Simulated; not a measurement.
**Charge state 0 of F_i (void) in In2O3 (R-3c)**

Aim: the structure, spin and electronic states of F_i (void) in In2O3 (R-3c) with charge 0. The model is a cell of 80 host atoms with 1 F put in.

Program: an electronic-structure code. Level of theory: plane-wave PAW DFT, r2SCAN; relaxation and single points of a defect supercell. Results are calculated unless marked as measured.

### 1. Starting point

The cell holds 81 atoms: 32 In, 48 O and 1 F. Its edges and angles: a = 11.607 Å, b = 11.607 Å, c = 11.607 Å, α = 56.7°, β = 56.7°, γ = 56.7°. It derives from In2O3 (space group R-3c). Nearest the centre at fractional (0.267, 0.221, 0.262): F81 at 0.00 Å, O8 at 2.10 Å, O7 at 2.10 Å, In1 at 2.10 Å, In3 at 2.10 Å, O6 at 2.31 Å, O10 at 2.31 Å, O9 at 2.50 Å.

Screening for the image-charge correction: ε∞ = (5.22, 5.22, 4.98), ε0 = (12.14, 12.14, 15.15), computed on the host (DFPT, PBEsol, on the r2SCAN cell), and a cell off the functional's own equilibrium shifts the ionic part.

The cell's shortest repeat is 11.0 Å.

The total moment is held at 1 μB.

### 2. Geometry, r2SCAN

Each atom starts 0.05 Å or so off its site in a random direction. Forces are taken at one point at (¼, ¼, ¼). The electron count is odd, so at least one spin is unpaired; this run locks the moment at 1 μB.

Input file q0_M1.relax/input.yaml:

```yaml
crystal:
  lattice:
    - [5.50869548, 3.18044685, 9.70899349]
    - [-5.50869548, 3.18044685, 9.70899349]
    - [0.0, -6.36089361, 9.70899352]
  atoms:
    - { symbol: In, position: [0.32146711, 0.32146711, 0.32146711] }
    - { symbol: In, position: [0.42853289, 0.42853289, 0.42853289] }
    - { symbol: In, position: [0.17853289, 0.17853289, 0.17853289] }
    - { symbol: In, position: [0.07146711, 0.07146711, 0.07146711] }
    - { symbol: O, position: [0.02329444, 0.375, 0.22670556] }
    - { symbol: O, position: [0.375, 0.22670556, 0.02329444] }
    - { symbol: O, position: [0.22670556, 0.02329444, 0.375] }
    - { symbol: O, position: [0.47670556, 0.125, 0.27329444] }
    - { symbol: O, position: [0.27329444, 0.47670556, 0.125] }
    - { symbol: O, position: [0.125, 0.27329444, 0.47670556] }
    - { symbol: In, position: [0.32146711, 0.32146711, 0.82146711] }
    - { symbol: In, position: [0.42853289, 0.42853289, 0.92853289] }
    - { symbol: In, position: [0.17853289, 0.17853289, 0.67853289] }
    - { symbol: In, position: [0.07146711, 0.07146711, 0.57146711] }
    - { symbol: O, position: [0.02329444, 0.375, 0.72670556] }
    - { symbol: O, position: [0.375, 0.22670556, 0.52329444] }
    - { symbol: O, position: [0.22670556, 0.02329444, 0.875] }
    - { symbol: O, position: [0.47670556, 0.125, 0.77329444] }
    - { symbol: O, position: [0.27329444, 0.47670556, 0.625] }
    - { symbol: O, position: [0.125, 0.27329444, 0.97670556] }
    - { symbol: In, position: [0.32146711, 0.82146711, 0.32146711] }
    - { symbol: In, position: [0.42853289, 0.92853289, 0.42853289] }
    - { symbol: In, position: [0.17853289, 0.67853289, 0.17853289] }
    - { symbol: In, position: [0.07146711, 0.57146711, 0.07146711] }
    - { symbol: O, position: [0.02329444, 0.875, 0.22670556] }
    - { symbol: O, position: [0.375, 0.72670556, 0.02329444] }
    - { symbol: O, position: [0.22670556, 0.52329444, 0.375] }
    - { symbol: O, position: [0.47670556, 0.625, 0.27329444] }
    - { symbol: O, position: [0.27329444, 0.97670556, 0.125] }
    - { symbol: O, position: [0.125, 0.77329444, 0.47670556] }
    - { symbol: In, position: [0.32146711, 0.82146711, 0.82146711] }
    - { symbol: In, position: [0.42853289, 0.92853289, 0.92853289] }
    - { symbol: In, position: [0.17853289, 0.67853289, 0.67853289] }
    - { symbol: In, position: [0.07146711, 0.57146711, 0.57146711] }
    - { symbol: O, position: [0.02329444, 0.875, 0.72670556] }
    - { symbol: O, position: [0.375, 0.72670556, 0.52329444] }
    - { symbol: O, position: [0.22670556, 0.52329444, 0.875] }
    - { symbol: O, position: [0.47670556, 0.625, 0.77329444] }
    - { symbol: O, position: [0.27329444, 0.97670556, 0.625] }
    - { symbol: O, position: [0.125, 0.77329444, 0.97670556] }
    - { symbol: In, position: [0.82146711, 0.32146711, 0.32146711] }
    - { symbol: In, position: [0.92853289, 0.42853289, 0.42853289] }
    - { symbol: In, position: [0.67853289, 0.17853289, 0.17853289] }
    - { symbol: In, position: [0.57146711, 0.07146711, 0.07146711] }
    - { symbol: O, position: [0.52329444, 0.375, 0.22670556] }
    - { symbol: O, position: [0.875, 0.22670556, 0.02329444] }
    - { symbol: O, position: [0.72670556, 0.02329444, 0.375] }
    - { symbol: O, position: [0.97670556, 0.125, 0.27329444] }
    - { symbol: O, position: [0.77329444, 0.47670556, 0.125] }
    - { symbol: O, position: [0.625, 0.27329444, 0.47670556] }
    - { symbol: In, position: [0.82146711, 0.32146711, 0.82146711] }
    - { symbol: In, position: [0.92853289, 0.42853289, 0.92853289] }
    - { symbol: In, position: [0.67853289, 0.17853289, 0.67853289] }
    - { symbol: In, position: [0.57146711, 0.07146711, 0.57146711] }
    - { symbol: O, position: [0.52329444, 0.375, 0.72670556] }
    - { symbol: O, position: [0.875, 0.22670556, 0.52329444] }
    - { symbol: O, position: [0.72670556, 0.02329444, 0.875] }
    - { symbol: O, position: [0.97670556, 0.125, 0.77329444] }
    - { symbol: O, position: [0.77329444, 0.47670556, 0.625] }
    - { symbol: O, position: [0.625, 0.27329444, 0.97670556] }
    - { symbol: In, position: [0.82146711, 0.82146711, 0.32146711] }
    - { symbol: In, position: [0.92853289, 0.92853289, 0.42853289] }
    - { symbol: In, position: [0.67853289, 0.67853289, 0.17853289] }
    - { symbol: In, position: [0.57146711, 0.57146711, 0.07146711] }
    - { symbol: O, position: [0.52329444, 0.875, 0.22670556] }
    - { symbol: O, position: [0.875, 0.72670556, 0.02329444] }
    - { symbol: O, position: [0.72670556, 0.52329444, 0.375] }
    - { symbol: O, position: [0.97670556, 0.625, 0.27329444] }
    - { symbol: O, position: [0.77329444, 0.97670556, 0.125] }
    - { symbol: O, position: [0.625, 0.77329444, 0.47670556] }
    - { symbol: In, position: [0.82146711, 0.82146711, 0.82146711] }
    - { symbol: In, position: [0.92853289, 0.92853289, 0.92853289] }
    - { symbol: In, position: [0.67853289, 0.67853289, 0.67853289] }
    - { symbol: In, position: [0.57146711, 0.57146711, 0.57146711] }
    - { symbol: O, position: [0.52329444, 0.875, 0.72670556] }
    - { symbol: O, position: [0.875, 0.72670556, 0.52329444] }
    - { symbol: O, position: [0.72670556, 0.52329444, 0.875] }
    - { symbol: O, position: [0.97670556, 0.625, 0.77329444] }
    - { symbol: O, position: [0.77329444, 0.97670556, 0.625] }
    - { symbol: O, position: [0.625, 0.77329444, 0.97670556] }
    - { symbol: F, position: [0.266581, 0.22134, 0.262079] }
  host:
    repeats: [2, 2, 2]
    atoms:
      - { symbol: In, position: [0.64293421, 0.64293421, 0.64293421] }
      - { symbol: In, position: [0.85706579, 0.85706579, 0.85706579] }
      # ... 8 more atoms of the perfect host
basis:
  ecutwfc: 500
  xc_grid: 2
hamiltonian:
  xc: r2scan
  pseudopotentials: { kind: paw, paw: { folder: soft_1 } }
kpoints:
  mp_grid: { grid: [1, 1, 1], shift: [0.25, 0.25, 0.25] }
magnetization:
  spin_polarized: true
  initial_magnetization: 1
  spin_locking: { lock_magnetization: hard }
scf:
  occupations: { method: fixed }
  max_iter: 80
output:
  forces: true
  charged_corrections:
    epsilon: [5.22, 5.22, 4.98]
    static_epsilon: [12.14, 12.14, 15.15]
    defect_position: [0.266581, 0.22134, 0.262079]
relax:
  f_tol: 0.02
  max_steps: 80
  random_displacement: { amplitude: 0.05, seed: 9488 }
checkpoint:
  write: "../q0_M1.relax.run"
  compress: false
  write_wavefunctions: true
  write_every: 100000
```

On the command line:

```
$ dft run input.yaml --threads 4 --pin off --max-ram 15073MiB --backend cpu --events-out ev --progress --plain --runs-dir out
```

Numbers of over 12 decimals in the logs are rounded to 6 here.

Output:

```text
[... repeated set-up lines and file paths are left out, and long positions are rounded to six places ...]
Warning: This run holds its total moment fixed (magnetization.spin_locking.lock_magnetization: hard) and mixes its density by anderson or broyden (scf.mixing.algorithm, typed or taken by auto). [...]
Engine: dft, aarch64-unknown-linux-gnu
Pseudopotentials: kind: paw
Pseudopotential: In, paw, valence charge 13, recommended cutoff 500 eV (meta_gga), soft_1/In.paw
Pseudopotential: O, paw, valence charge 6, recommended cutoff 500 eV (meta_gga), soft_1/O.paw
Pseudopotential: F, paw, valence charge 7, recommended cutoff 500 eV (meta_gga), soft_1/F.paw
Functional definition: r2SCAN
  parameter k0 = 0.174
  parameter k1 = 0.065
  parameter a1 = 4.9479
  exchange = r2scan_x(k0 = k0, k1 = k1, a1 = a1)
  correlation = r2scan_c
Crystal: 81 atoms, lattice volume = 1020.616 Å³
Basis set: ecut = 500 eV, 25859 PW (Γ), exchange–correlation on 180×180×180 points (8 copies of the dense FFT grid, shifted against one another)
Bands: 437, of which v1, the nominal top of the filled ones, is band 356 counted from 1 (355 counted from 0)
Symmetry: 1 space group operations
k-points: 1
Non-local potential: In, projectors of the file, l = 0: 2, l = 1: 2, l = 2: 2, l = 3: 1
Non-local potential: O, projectors of the file, l = 0: 2, l = 1: 2, l = 2: 1
Non-local potential: F, projectors of the file, l = 0: 2, l = 1: 2, l = 2: 1
PAW form: soft (Blöchl's): semilocal exchange-correlation on the pseudo side does not see the compensation charge
PAW frozen core: In, regenerated for the run's functional (the file was generated under x = pbe(κ = 0.804, μ = 0.219515), c = pbe(β = 0.066725))
PAW frozen core: O, regenerated for the run's functional (the file was generated under x = pbe(κ = 0.804, μ = 0.219515), c = pbe(β = 0.066725))
PAW frozen core: F, regenerated for the run's functional (the file was generated under x = pbe(κ = 0.804, μ = 0.219515), c = pbe(β = 0.066725))
PAW one-centre angular grid: In, 590 points (default); XC on 160 Gauss nodes
PAW one-centre angular grid: O, 302 points (default); XC on 160 Gauss nodes
PAW one-centre angular grid: F, 302 points (default); XC on 160 Gauss nodes
Initial density: superposition of atomic densities (chi_scale 0.1, normalization cell, long waves kept (reshape's long-wave potential 0.58 eV rms))
Starting moments: Σ|m| = 1 μB on 81 of 81 sites
Initial wavefunctions: pseudopotential atomic-orbital guess
Functional: x = r2scan, c = r2scan; τ floored in thin density (d = 2e-4 eV/Å³)
SCF iter   1: F=—  HF=-207724.489017 eV  |F-HF|=—  |Δ(HF+E_count)|=         —  Δρ=7.49e-2 (↑6.94e-2 ↓7.49e-2)  dr2=3.28e2  dr2_τ=2.46e0  dr2_m=1.64e-1  M=1.000 μB ∫|m|=1.030 μB  β_m=1.20  ethr=3.10e-3  ⟨swp⟩=5.0  Hψ=2548  notcnv=0  defer=154
preconditioner: auto → Resta (q_TF=auto, 2.569 Å⁻¹)  ε∞=4.0  [insulator: Δε(μ)=0.083 eV  Ē_g=17.859 eV  n_scr=294 (ndim 8)  ℏωp=31.0 eV  f_vac=0.000  ε∞_Penn≈4.0]
spin=Collinear: Resta preconditioning applied to the charge; magnetization (m = ρ↑ − ρ↓) channel mixes plain (no charge-response kernel on spin).
SCF iter   2: F=—  HF=-207703.788640 eV  |F-HF|=—  |Δ(HF+E_count)|=    2.07e1  Δρ=4.02e-2 (↑3.59e-2 ↓4.02e-2)  dr2=3.83e1  dr2_τ=1.35e0  dr2_m=3.00e-1  M=1.000 μB ∫|m|=1.101 μB  β_m=1.20  ethr=3.10e-3  ⟨swp⟩=4.0  Hψ=2680  notcnv=0  defer=158  κ⁻¹=1.0e0(r=1)
SCF iter   3: F=—  HF=-207699.693203 eV  |F-HF|=—  |Δ(HF+E_count)|=    4.10e0  Δρ=2.70e-2 (↑2.53e-2 ↓2.70e-2)  dr2=1.85e1  dr2_τ=1.90e-1  dr2_m=4.75e-1  M=1.000 μB ∫|m|=1.214 μB  β_m=1.20  ethr=3.10e-3  ⟨swp⟩=2.5  Hψ=1666  notcnv=0  defer=159  κ⁻¹=1.7e-2(r=2)
SCF iter   4: F=—  HF=-207697.771583 eV  |F-HF|=—  |Δ(HF+E_count)|=    1.92e0  Δρ=1.59e-2 (↑1.59e-2 ↓1.54e-2)  dr2=7.08e0  dr2_τ=6.62e-2  dr2_m=2.88e-2  M=1.000 μB ∫|m|=1.209 μB  β_m=1.20  ethr=2.61e-3  ⟨swp⟩=2.5  Hψ=1666  notcnv=0  defer=159  κ⁻¹=7.1e-3(r=3)
SCF iter   5: F=—  HF=-207697.457748 eV  |F-HF|=—  |Δ(HF+E_count)|=   3.14e-1  Δρ=1.56e-2 (↑8.78e-3 ↓1.56e-2)  dr2=3.77e0  dr2_τ=9.78e-2  dr2_m=3.20e-1  M=1.000 μB ∫|m|=1.284 μB  β_m=1.20  ethr=9.96e-4  ⟨swp⟩=3.5  Hψ=1670  notcnv=0  defer=159  κ⁻¹=9.6e-4(r=4)
SCF iter   6: F=—  HF=-207697.235242 eV  |F-HF|=—  |Δ(HF+E_count)|=   2.23e-1  Δρ=8.01e-3 (↑6.74e-3 ↓8.01e-3)  dr2=1.46e0  dr2_τ=2.68e-2  dr2_m=6.32e-2  M=1.000 μB ∫|m|=1.226 μB  β_m=1.20  ethr=5.30e-4  ⟨swp⟩=2.5  Hψ=1666  notcnv=0  defer=159  κ⁻¹=6.4e-4(r=5)
SCF iter   7: F=—  HF=-207697.211716 eV  |F-HF|=—  |Δ(HF+E_count)|=   2.35e-2  Δρ=2.75e-3 (↑2.75e-3 ↓2.26e-3)  dr2=1.21e-1  dr2_τ=4.15e-3  dr2_m=1.33e-2  M=1.000 μB ∫|m|=1.182 μB  β_m=1.20  ethr=2.05e-4  ⟨swp⟩=2.5  Hψ=1438  notcnv=0  defer=159  κ⁻¹=1.5e-4(r=6)
SCF iter   8: F=—  HF=-207697.258506 eV  |F-HF|=—  |Δ(HF+E_count)|=   4.68e-2  Δρ=1.43e-3 (↑1.22e-3 ↓1.43e-3)  dr2=4.45e-2  dr2_τ=7.90e-4  dr2_m=1.26e-3  M=1.000 μB ∫|m|=1.170 μB  β_m=1.20  ethr=1.70e-5  ⟨swp⟩=2.5  Hψ=1666  notcnv=0  defer=159  κ⁻¹=4.5e-5(r=7)
SCF iter   9: F=—  HF=-207697.270983 eV  |F-HF|=—  |Δ(HF+E_count)|=   1.25e-2  Δρ=8.01e-4 (↑8.01e-4 ↓7.16e-4)  dr2=1.58e-2  dr2_τ=2.16e-4  dr2_m=4.36e-4  M=1.000 μB ∫|m|=1.175 μB  β_m=1.20  ethr=6.26e-6  ⟨swp⟩=2.0  Hψ=1437  notcnv=0  defer=159  κ⁻¹=1.1e-5(r=8)
[...]
relax step   9: F+E_penalty+E_count = -207699.64613681 eV  Δ(F+E_penalty+E_count) = -2.694e-2 eV  max|allowed force component| = 2.371e-1 eV/Å  Δτ_max = 0.0748 Å  (6 SCF iters, dr2 threshold 9.91e-5 eV, accepted)
relax step  10: F+E_penalty+E_count = -207699.61419869 eV  Δ(F+E_penalty+E_count) = +3.194e-2 eV  max|allowed force component| = 5.166e-1 eV/Å  Δτ_max = 0.2000 Å  (8 SCF iters, dr2 threshold 3.19e-5 eV, rejected (line search))
relax step  11: F+E_penalty+E_count = -207699.67716979 eV  Δ(F+E_penalty+E_count) = -3.103e-2 eV  max|allowed force component| = 8.549e-2 eV/Å  Δτ_max = 0.0740 Å  (11 SCF iters, accepted)
relax step  12: F+E_penalty+E_count = -207699.68021208 eV  Δ(F+E_penalty+E_count) = -3.042e-3 eV  max|allowed force component| = 7.568e-2 eV/Å  Δτ_max = 0.0427 Å  (9 SCF iters, dr2 threshold 9.50e-7 eV, accepted)
relax step  13: F+E_penalty+E_count = -207699.68053875 eV  Δ(F+E_penalty+E_count) = -3.267e-4 eV  max|allowed force component| = 7.606e-2 eV/Å  Δτ_max = 0.0189 Å  (8 SCF iters, dr2 threshold 7.44e-7 eV, accepted)
relax step  14: F+E_penalty+E_count = -207699.68205962 eV  Δ(F+E_penalty+E_count) = -1.521e-3 eV  max|allowed force component| = 2.025e-2 eV/Å  Δτ_max = 0.0125 Å  (7 SCF iters, dr2 threshold 4.53e-6 eV, accepted)
[...]
relax step  15: F+E_penalty+E_count = -207699.68217307 eV  Δ(F+E_penalty+E_count) = -1.135e-4 eV  max|allowed force component| = 6.793e-3 eV/Å  Δτ_max = 0.0023 Å  (7 SCF iters, accepted)
NSCF: frozen V_eff on 1 k-points
the band table was solved once a step of the walk had ended and its energy, with any forces and stress, was formed, with the checks that follow a solve (3371 applications of the Hamiltonian). They found nothing against the state; [...]
iter 1 solved again at ethr=2.97e-12 eV; its pass at ethr=3.10e-3 eV (dr2=2.11e-8 eV) is discarded
SCF iter   1: F=—  HF=-207699.682173 eV  |F-HF|=—  |Δ(HF+E_count)|=         —  Δρ=8.95e-7 (↑8.67e-7 ↓8.95e-7)  dr2=2.10e-8  dr2_τ=6.70e-10  dr2_m=1.31e-9  M=1.000 μB ∫|m|=1.178 μB  β_m=1.20  ethr=2.97e-12  ⟨swp⟩=2.0  Hψ=2947  notcnv=0
SCF iter   2: F=-207699.682173 eV  HF=-207699.682173 eV  |F-HF|=8.99e-9  |Δ(HF+E_count)|=   1.07e-8  Δρ=6.48e-7 (↑5.93e-7 ↓6.48e-7)  dr2=1.28e-8  dr2_τ=1.86e-10  dr2_m=5.63e-11  M=1.000 μB ∫|m|=1.178 μB  ethr=2.96e-12  ⟨swp⟩=2.5  Hψ=1594  notcnv=0
SCF 16 converged in 2 iterations: F = -207699.682173 eV  dr2 = 1.28e-8
NSCF: frozen V_eff on 1 k-points
the band table was solved once a step of the walk had ended and its energy, with any forces and stress, was formed, with the checks that follow a solve (2404 applications of the Hamiltonian). They found nothing against the state; [...]
SCF converged after 2 iterations
Stability not checked: this state was not tested for a lower state beside it, because the mixer in use, unlike msr1, does not test its closes by its own steps (another_mixer; see scf.mixing.algorithm and scf.lower_state_search)
Magnetization: 1.0000 μB (356.0000 up, 355.0000 down)
Absolute magnetization: 1.1820 μB (∫|ρ↑−ρ↓|, with the PAW one-centre terms)
Spin contamination: 0.0075 ħ² per cell (⟨S²⟩ above its minimum at these occupations)
Per-site moments (μB) at R_I (Å): [(-0.000486279, 0.881942), (6.965670030976758e-6, 0.875381), (8.386555781043455e-5, 0.878708), [... 78 left out ...]
Free energy (F): -207699.682173 eV
Harris-Foulkes:  -207699.682173 eV  (|F-HF|=8.99e-9)
Internal energy: -207699.682173 eV  (E = F + TS)
E sigma→0 (E₀):  -207699.682173 eV
Fermi energy:    8.611549 (↑ 8.600319, ↓ 8.611549) eV
--- Per-component energies (eV) ---
  E_band       = -174.306899
  E_kinetic    = 15409.205925
  E_local      = -45282.698071  (includes V_loc(G=0)·N_el)
  E_nonlocal   = 13150.822962
  E_hartree    = 17826.106092
  E_xc         = -7638.715455
  E_vxc        = -7957.946561  (∫ρ·V_xc dr)
  E_paw        = -143828.119869  (= ΣΔE_a)
  E_vpaw       = -11659.132579  (= ΣTr[D̂ρ^β])
  E_aug_tail   = 0.009860  (compensation charges beyond the density's cutoff)
  E_vtau       = 513.219201  (kinetic-family band-sum trace: ∫τ·v_τ [+ j·A + Jᵃ·Aᵃ] dr)
  E_ewald      = -57365.626640
  E_core_change = 29.333021  (= ΣΔE_core)
  E_smearing   = -0.000000  (= −TS)
  E_closure    = -0.000000  (closes the sum)
  Σ components = -207699.682173   (vs F -207699.682173, Δ=0.00e0)
--- Forces (eV/Å), atoms counted from 1 ---
  atom   1  In     0.00065756    -0.00260629    -0.00292494
  atom   2  In     0.00116068     0.00102480     0.00315388
  atom   3  In     0.00101551    -0.00053277     0.00209636
  [... 1 atom left out ...]
  atom   5  O      0.00019469    -0.00038614    -0.00085377
  atom   6  O     -0.00213894     0.00071367    -0.00177824
  atom   7  O      0.00005150    -0.00050652     0.00044165
  atom   8  O     -0.00029268     0.00137692    -0.00674565
  atom   9  O     -0.00032771     0.00031913     0.00121295
  atom  10  O     -0.00063333    -0.00036151     0.00057029
  [... 11 atoms left out ...]
  atom  22  In    -0.00027253     0.00130253     0.00046793
  [... 58 atoms left out ...]
  atom  81  F      0.00328833     0.00162347     0.00247856
  max |Σ_I F_I| component: 1.41e-3 eV/Å
--- Band table (eV) ---
  k-point 0 ↑: bands = ["-15.0551", "-10.1814", "-9.8356", "-9.5934", [... 429 left out ...] "19.8868", "19.9940", "20.0436", "20.1099"]
  k-point 0 ↓: bands = ["-14.7579", "-9.8863", "-9.6169", "-9.5247", [... 429 left out ...] "19.8972", "20.0024", "20.0509", "20.1233"]
--- Relaxed structure (15 steps of the walk, 14 accepted, 0 SCFs on fresh bases) ---
  F+E_penalty+E_count = -207699.68217307 eV   max|allowed force component| = 6.793e-3 eV/Å
  atoms:
    - { symbol: In, position: [0.318449, 0.327529, 0.326024] }
    - { symbol: In, position: [0.428036, 0.432301, 0.428522] }
    - { symbol: In, position: [0.185066, 0.177568, 0.177925] }
    [... 1 atom left out ...]
    - { symbol: O, position: [0.026186, 0.373738, 0.225480] }
    - { symbol: O, position: [0.379704, 0.223856, 0.002404] }
    - { symbol: O, position: [0.216928, 0.013317, 0.383144] }
    - { symbol: O, position: [0.509281, 0.090852, 0.343583] }
    - { symbol: O, position: [0.272009, 0.481828, 0.123930] }
    - { symbol: O, position: [0.122981, 0.275189, 0.479001] }
    [... 11 atoms left out ...]
    - { symbol: In, position: [0.423012, 0.923039, 0.433270] }
    [... 58 atoms left out ...]
    - { symbol: F, position: [0.364907, 0.181244, 0.234022] }
```

Wall time 23 min (4 threads of Arm Neoverse V2, shared host); peak memory 6.7 GiB.

The steps of the relaxation:

```tsv
step	energy less that of the first step (eV)	largest force component (eV/Å)
1	0.0000	2.8183
2	-1.8314	0.6719
3	-2.1168	0.9416
4	-2.2153	0.2789
5	-2.2578	0.2789
6	-2.2855	0.1208
7	-2.3120	0.1990
8	-2.3422	0.3149
9	-2.3691	0.2371
10	-2.3372	0.5166
11	-2.4001	0.0855
12	-2.4032	0.0757
13	-2.4035	0.0761
14	-2.4050	0.0203
15	-2.4051	0.0068
```

Relaxation step 10 was tried and not accepted.

The atoms that moved most (Å, from the sites as typed, ahead of the random displacement, the mean shift of all atoms taken out):

```tsv
atom	dx	dy	dz	length
F81	0.764	0.362	0.296	0.896
O8	0.369	-0.454	0.670	0.890
O6	0.043	0.137	-0.182	0.231
O7	0.003	-0.117	-0.110	0.160
O16	-0.114	-0.051	0.096	0.158
In44	-0.005	0.064	-0.080	0.103
In1	-0.048	-0.021	0.077	0.093
O60	-0.028	-0.085	-0.021	0.092
```

The largest force component ends at 0.0068 eV/Å, within the tolerance of 0.02 eV/Å. The energy fell by 2.41 eV, counted from the randomly displaced start.

Neighbours of F81 at the end:

```tsv
atom	distance (Å)
O8	2.114
In1	2.161
In44	2.349
O6	2.372
In3	2.531
O7	2.540
In22	2.581
O9	2.729
```

[end of part 1 of 2]

[Logs are printed without paths, hosts, clocks, repeated set-up lines and the standing remarks that a program may print on its own settings, such as how far it seeks lower states.]

[Hosts, paths, dates, database ids (printed as entryN), source tags and the programs' standing remarks are cut or masked in the printed files.]

[A defect's name tells the site on which it was built; relaxed atoms can leave that site.]

[For some hosts the program warned that the k-mesh of the response run may be too coarse for force constants and the static dielectric constant; such warnings are not shown here.]
